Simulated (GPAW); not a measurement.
# Dielectric function and optical constants of C

Aim: the dielectric function of C, and the optical constants that follow from it. The cell comes from an older database entry, whose edges can differ from later determinations, mostly by under a per cent.

Calculated with GPAW 26.7.0; DFT, PBE, plane-wave PAW (GPAW data sets), scalar-relativistic, RPA, optical limit.

The database entry behind the starting cell differs from later determinations by our own check (an axis about 1.2 % long against later determinations), so it need not match the best structure at ambient conditions.

## Step 1: Starting point

The structure is hexagonal, space group P6_3mc (No. 186). Conventional cell: a = 2.470 Å, b = 2.470 Å, c = 6.790 Å, α = 90.00°, β = 90.00°, γ = 120.00°. C has 3 C at 1.43 Å nearest. Nearest to C lie 3 C at 1.43 Å.

## Step 2: Ground state

The self-consistent density comes first; it also tells whether there is a gap, which decides the occupations and the need for a Drude term.

This step: DFT, PBE, plane-wave PAW (GPAW data sets), scalar-relativistic, ground state (GPAW 26.7.0).

Input file gs.py:

```python
from ase import Atoms
from ase.dft.bandgap import bandgap
from gpaw import GPAW, PW, FermiDirac

atoms = Atoms(['C', 'C', 'C', 'C'],
              cell=[[2.470000000000, 0.000000000000, 0.000000000000],
                    [-1.235000000000, 2.139082747300, 0.000000000000],
                    [0.000000000000, 0.000000000000, 6.790000000000]],
              scaled_positions=[[0.666666666700, 0.333333333300, 0.505000000000],
                                [0.333333333300, 0.666666666700, 0.005000000000],
                                [0.000000000000, 0.000000000000, 0.500000000000],
                                [0.000000000000, 0.000000000000, 0.000000000000]],
              pbc=[True, True, True])
atoms.calc = GPAW(mode=PW(500), xc='PBE', kpts={'size': (12, 12, 4), 'gamma': True},
                  occupations=FermiDirac(0.05), maxiter=150, txt='gs.txt')
print('energy (eV)', atoms.get_potential_energy())
print('Fermi level (eV)', atoms.calc.get_fermi_level())
print('valence electrons', atoms.calc.get_number_of_electrons())
print('gap (eV)', bandgap(atoms.calc, output=None)[0])
print('direct gap (eV)', bandgap(atoms.calc, direct=True, output=None)[0])
atoms.calc.write('gs.gpw')
```

Started as:

```
> OMP_NUM_THREADS=1 python gs.py
```

Numbers of over 12 decimals in the logs are rounded to 6 here.

Output:

```text
__  _  _
 | _ |_)|_||  |
 |__||  | ||/\| - 26.7.0

Versions:
  Python: 3.12.14
  ASE:    3.29.0
  Numpy:  2.5.5
  Scipy:  1.18.1
  Libxc:  7.0.0

Input parameters:
  mode=PW(ecut=500.0),
  kpts=MonkhorstPack(size=(12, 12, 4), gamma=True),
  maxiter=150,
  occupations=Occupations(name='fermi-dirac', width=0.05, fixmagmom=False),
  xc=XC(name='PBE')

Diagonalizing LCAO Hamiltonian
Converting LCAO to pw mode

       C   C

       CC

Atoms  # Å, Bohr magnetons
|   | symbol |         x |        y |        z |    initial magnetic moments |
| 0 |      C |  1.235000 | 0.713028 | 3.428950 | ( 0.0000,  0.0000,  0.0000) |
| 1 |      C | -0.000000 | 1.426055 | 0.033950 | ( 0.0000,  0.0000,  0.0000) |
| 2 |      C |  0.000000 | 0.000000 | 3.395000 | ( 0.0000,  0.0000,  0.0000) |
| 3 |      C |  0.000000 | 0.000000 | 0.000000 | ( 0.0000,  0.0000,  0.0000) |

Unit cell  # Å
| periodic |         x |        y |        z |  lengths |     angles |
|      yes |  2.470000 | 0.000000 | 0.000000 | 2.470000 |  90.000000 |
|      yes | -1.235000 | 2.139083 | 0.000000 | 2.470000 |  90.000000 |
|      yes |  0.000000 | 0.000000 | 6.790000 | 6.790000 | 120.000000 |

Number of symmetries: 6
Symmetry operations  # r_c * U_cc + t_c -> r_c
|   | kind |            matrix            |
| 0 |  σ   |  1, 1, 0,  0,-1, 0,  0, 0, 1 |
| 1 |  E   |  1, 0, 0,  0, 1, 0,  0, 0, 1 |
| 2 |  C3  |  0, 1, 0, -1,-1, 0,  0, 0, 1 |
| 3 |  σ   |  0,-1, 0, -1, 0, 0,  0, 0, 1 |
| 4 |  σ   | -1, 0, 0,  1, 1, 0,  0, 0, 1 |
| 5 |  C3  | -1,-1, 0,  1, 0, 0,  0, 0, 1 |

BZ-sampling:
  Number of BZ points: 576
  Number of IBZ points: 69

  Monkhorst-Pack size: [12, 12, 4]
  Monkhorst-Pack shift: [0.041667, 0.041667, 0.125]

K-points  # in reciprocal-cell coordinates
|     |                                coordinates |     weight |
|   0 | ( -0.00000000,  -0.00000000,   0.00000000) | 0.00173611 |
|   1 | ( -0.00000000,  -0.00000000,   0.25000000) | 0.00347222 |
|   2 | ( -0.00000000,  -0.00000000,   0.50000000) | 0.00173611 |
|   3 | (  0.08333333,  -0.00000000,  -0.25000000) | 0.01041667 |
|   4 | (  0.08333333,  -0.00000000,   0.00000000) | 0.01041667 |
|   5 | (  0.08333333,  -0.00000000,   0.25000000) | 0.01041667 |
|   6 | (  0.08333333,  -0.00000000,   0.50000000) | 0.01041667 |
|   7 | (  0.16666667,  -0.08333333,   0.00000000) | 0.01041667 |
|   8 | (  0.16666667,  -0.08333333,   0.25000000) | 0.02083333 |
|   9 | (  0.16666667,  -0.08333333,   0.50000000) | 0.01041667 |
| ... |                                            |            |
|  68 | (  0.50000000,   0.50000000,   0.50000000) | 0.00520833 |

Plane wave coefficients: 936
Cutoff: 500.0 eV

Spin-components: 1 (collinear spins)
Bands:           14
Projectors:      20
Spin-degeneracy: 2
Datatype:        complex128

Parallelization:
  kpt:    1
  domain: 1
  band:   1

Density:
  Valence electrons: 16.0
  Components: 1
  Grid points: [14 14 36]
  Charge: 0.0  # |e|

Potential:
  Grid points: [14 14 36]

species:
  C:
    name:    Carbon
    id:
    Z:       6.0
    valence: 4
    core:    2
    charge:  0.0  # [|e|]
    compensation charges:
      type: gauss
      rc: 0.20  # [Å]
      lmax: 2
    cutoffs:
      filter: 1.14  # [Å]
      core: 1.14  # [Å]
    projectors
    | kind |    occ | energy [eV] | rcut [Å] |
    |   2s |  2.000 |     -13.751 |    0.635 |
    |   2p |  2.000 |      -5.284 |    0.635 |
    |    s |        |      13.461 |    0.635 |
    |    p |        |      21.927 |    0.635 |
    |    d |        |       0.000 |    0.635 |

    Using partial waves for C as LCAO basis

Reference energy: -4110.512462  # eV

eigensolver:
  PPCG
  Converge bands: occupied
  niter=2

density mixing:
  MSR1-Mixer
  Pratt-step length: 0.05
  Maximum mixing coefficient: 0.75
  Old densities: 10
  SVD Regularization: 0.005
  Good broyden scale: 1.0
  Trust region scale: 1.0
  Backstep threshold: 4.0
  History deletion threshold: 6.0
  Fourier metric: weight=20.0, sigma=0.015

occupation numbers:
  Fermi-Dirac:
    width: 0.0500  # eV

poisson solver:
  ecut: 4000.0  # eV

xc functional:
  name: PBE with 2 nearest neighbor stencil

convergence criteria:
- Maximum [total energy] change in last 3 cyles: 0.0005 eV / valence electron
- Maximum integral of absolute [dens]ity change: 0.0001 electrons / valence electron
- Maximum integral of absolute [eigenst]ate change: 4e-08 eV^2 / valence electron
maximum number of iterations: 150

SCF iterations
|iter     |      energy | eigst |  dens |
|iter:   1||  -38.671011 | +0.57 |       |
|iter:   2||  -38.421752 | -1.59 | -0.76 |
|iter:   3||  -36.771929 | -0.93 | -0.79 |
|iter:   4||  -36.786604 | -2.52 | -1.60 |
|iter:   5||  -36.791049 | -3.94 | -2.00 |
|iter:   6||  -36.791073c| -5.44 | -3.16 |
|iter:   7||  -36.791076c| -6.28 | -3.48 |
|iter:   8||  -36.791078c| -7.18 | -3.80 |
|iter:   9||  -36.791078c| -7.94c| -4.94c|

Converged in 9 steps
SCF loop duration: 16.702 s (1.856 s/step)
Energy contributions relative to reference atoms: (reference = -4110.512462)

Energy contributions:
  Kinetic:          33.817271
  Coulomb:         -34.975791
  Zero:              0.038496
  External:          0.000000
  Xc:              -35.669858
  Entropy:          -0.002393
  Spinorbit:         0.000000
  ----------------------------
  Free energy:     -36.792274
  Extrapolated:    -36.791078

dipole moment: (-4.885861, -8.462559, -26.129498)  # |e|*Ang

Fermi level: 6.009
Eigenvalues  # (at kpt = [-0.000, -0.000, 0.000])
| band index |      eig [eV] | occ [0-2] |
|          0 |       -13.579 |     2.000 |
|          1 |       -13.305 |     2.000 |
|          2 |        -2.412 |     2.000 |
|          3 |        -0.553 |     2.000 |
|          4 |         2.997 |     2.000 |
|          5 |         2.997 |     2.000 |
|          6 |         3.014 |     2.000 |
|          7 |         3.014 |     2.000 |
|          8 |        10.205 |     0.000 |
|          9 |        14.302 |     0.000 |
|         10 |        14.302 |     0.000 |
|         11 |        14.351 |     0.000 |
|         12 |        14.351 |     0.000 |
|         13 |        16.326 |     0.000 |

No gap
No difference between direct/indirect transitions

--- standard output ---
energy (eV) -36.791078
Fermi level (eV) 6.008745
valence electrons 16.0
gap (eV) 0.0
direct gap (eV) 0.0
```

Wall time 23 s (1 thread of AMD EPYC 7R43, shared host); peak memory 0.15 GiB.

Numbers from this step:

```
energy       : -36.79 eV
Fermi energy : 6.009 eV
electrons    : 16
```

There are states at the Fermi level within the smearing, so the occupations stay smeared and the carriers get a Drude term.

## Step 3: Bands for the response

At the fixed density, many empty bands are solved on the mesh of the response, since the spectrum sums over them.

This step: DFT, PBE, plane-wave PAW (GPAW data sets), scalar-relativistic, bands at fixed density (GPAW 26.7.0).

Input file nscf.py:

```python
from ase.dft.bandgap import bandgap
from gpaw import GPAW, FermiDirac

calc = GPAW('gs.gpw').fixed_density(kpts={'size': (15, 15, 5), 'gamma': True}, nbands=33, convergence={'bands': 27},
                                    occupations=FermiDirac(0.05), txt='nscf.txt')
print('gap (eV)', bandgap(calc, output=None)[0])
print('direct gap (eV)', bandgap(calc, direct=True, output=None)[0])
print('top band over the Fermi level (eV)', min(calc.get_eigenvalues(kpt=k)[26] for k in range(len(calc.get_ibz_k_points()))) - calc.get_fermi_level())
calc.write('full.gpw', mode='all')
```

Started as:

```
> OMP_NUM_THREADS=1 python nscf.py
```

Output:

```text
Diagonalizing LCAO Hamiltonian
Converting LCAO to pw mode
convergence criteria:
- Maximum integral of absolute [eigenst]ate change: 4e-08 eV^2 / valence electron
maximum number of iterations: 150

SCF iterations
|iter     |      energy | eigst |  dens |
|iter:   1||             | +2.83 |       |
|iter:   2||             | +1.35 |       |
|iter:   3||             | -0.42 |       |
|iter:   4||             | -1.97 |       |
|iter:   5||             | -3.42 |       |
|iter:   6||             | -4.55 |       |
|iter:   7||             | -5.61 |       |
|iter:   8||             | -6.55 |       |
|iter:   9||             | -7.32 |       |
|iter:  10||             | -7.77c|       |
SCF steps: 10
  __  _  _
 | _ |_)|_||  |
 |__||  | ||/\| - 26.7.0

Versions:
  Python: 3.12.14
  ASE:    3.29.0
  Numpy:  2.5.5
  Scipy:  1.18.1
  Libxc:  7.0.0

Input parameters:
  mode=PW(ecut=500.0),
  convergence={'bands': 27},
  gpts=array([14, 14, 36]),
  kpts=MonkhorstPack(size=(15, 15, 5), gamma=True),
  maxiter=150,
  nbands=33,
  occupations=Occupations(name='fermi-dirac', width=0.05, fixmagmom=False),
  parallel={},
  xc=XC(name='PBE')

--- standard output ---
gap (eV) 0.0
direct gap (eV) 0.0
top band over the Fermi level (eV) 26.510386
```

It took 78 s on 1 thread; peak memory 0.21 GiB.

## Step 4: Dielectric function, RPA

Transitions between filled and empty bands, summed over the zone, give the optical response, so mesh, band count and broadening shape it.

The induced potential is part of this response.

This step: DFT, PBE, plane-wave PAW (GPAW data sets), scalar-relativistic, RPA, optical limit (GPAW 26.7.0).

Input file df.py:

```python
from gpaw.response.df import DielectricFunction

df = DielectricFunction('full.gpw', frequencies={'type': 'nonlinear', 'domega0': 0.03, 'omega2': 8},
                        ecut=50,
                        eta=0.15,
                        nbands=27,
                        rate=0.1,
                        txt='df.txt')
for direction in ['x', 'z']:
    df.get_dielectric_function(xc='RPA', direction=direction, filename=f'df_{direction}.csv')
```

Started as:

```
> OMP_NUM_THREADS=1 python df.py
```

Output:

```text
Using integrator: PointIntegrator
NonLinearFrequencyDescriptor(from 0.000 to 51.823 eV, 470 points)
Nonperiodic BCs:  [False False False]
Using integrator: PointIntegrator
NonLinearFrequencyDescriptor(from 0.000 to 51.823 eV, 470 points)
Nonperiodic BCs:  [False False False]
Using integrator: PointIntegrator

Calculating chi0 body with:
    Ground state adapter containing:
    Number of spins: 1
    Number of kpoints: 1125
    Number of irreducible kpoints: 119
    Number of completely occupied states: 6
    Number of partially occupied states: 10

    Linear response parametrization:
    q_c: [0.0, 0.0, 0.0]
    Number of frequency points: 470
    Planewave cutoff: 50.0
    Number of bands: 27
    Number of planewaves: 37
    Broadening (eta): 0.15

Integrating chi0 body.

Symmetries of q_c:
    Direct symmetries (Uq -> q): 6
    Indirect symmetries (TUq -> q): 6
In total 12 allowed symmetries.

119 groups of equivalent kpoints. 89.422222% reduction.

Integral kind: spectral function

Calculating chi0 optical extensions with:
    Ground state adapter containing:
    Number of spins: 1
    Number of kpoints: 1125
    Number of irreducible kpoints: 119
    Number of completely occupied states: 6
    Number of partially occupied states: 10

    Linear response parametrization:
    Number of frequency points: 470
    Planewave cutoff: 50.0
    Number of bands: 27
    Number of planewaves: 37
    Broadening (eta): 0.15
Integrating chi0 head and wings.

Symmetries of q_c:
    Direct symmetries (Uq -> q): 6
    Indirect symmetries (TUq -> q): 6
In total 12 allowed symmetries.

119 groups of equivalent kpoints. 89.422222% reduction.

Integral kind: spectral function wings

Calculating drude chi0 with:
    Number of frequency points:470
    Plasma frequency decay rate: 0.1 eV

    Ground state adapter containing:
    Number of spins: 1
    Number of kpoints: 1125
    Number of irreducible kpoints: 119
    Number of completely occupied states: 6
    Number of partially occupied states: 10

Symmetries of q_c:
    Direct symmetries (Uq -> q): 6
    Indirect symmetries (TUq -> q): 6
In total 12 allowed symmetries.

119 groups of equivalent kpoints. 89.422222% reduction.

Integral kind: intraband
Plasma frequency:
[[0.73+0.j 0.  +0.j 0.  +0.j]
 [0.  +0.j 0.73+0.j 0.  -0.j]
 [0.  +0.j 0.  -0.j 0.35+0.j]]
```

Wall time 16 s (1 thread); peak memory 0.19 GiB.

Numbers from this step:

| Property | Result |
| --- | --- |
| centre of weight of the strongest loss peak in the window | 6.895 eV |

Some rows of df_x.csv (energy; Re and Im without local fields; Re and Im with them):

```text
0.000000, 259.398488, 0.000000, 259.254590, 0.000000
0.429336, -11.319836, 69.518259, -11.419442, 69.512338
0.878195, -9.718447, 11.737018, -9.831926, 11.729279
1.347938, 8.721228, 7.809052, 8.583509, 7.786571
1.840057, 2.898199, 10.395431, 2.777664, 10.355906
2.356191, 5.271780, 7.514993, 5.141357, 7.458186
2.898142, 2.332111, 9.548639, 2.229128, 9.453819
3.467895, 3.635533, 8.717794, 3.542257, 8.605883
4.067647, -2.728887, 14.124431, -2.618200, 13.967457
4.699832, -4.574532, 4.775948, -4.559309, 4.746912
5.367152, -2.467072, 3.014839, -2.462752, 2.988296
6.072622, -0.756082, 1.413343, -0.778570, 1.389094
6.819608, 0.271532, 0.982806, 0.238126, 0.958917
7.611886, 0.998714, 0.639559, 0.956116, 0.618239
8.453705, 1.755821, 0.390270, 1.694965, 0.371863
9.349861, 2.608743, 0.277618, 2.511551, 0.258446
10.305790, 3.763173, 0.436988, 3.582637, 0.386733
11.327680, 5.976266, 2.355311, 5.623317, 1.841742
12.422601, 3.968874, 3.754401, 4.236955, 3.605749
13.598673, 2.902117, 8.540544, 3.346221, 8.349717
```

(Continued in part 2 of 2.)

[Machine, clock and banner lines and Python warnings are left out of the logs.]

[Logs are printed without paths, hosts, clocks, repeated set-up lines and the standing remarks that a program may print on its own settings, such as how far it seeks lower states.]

[Hosts, paths, dates, database ids (printed as entryN), source tags and the programs' standing remarks are cut or masked in the printed files.]
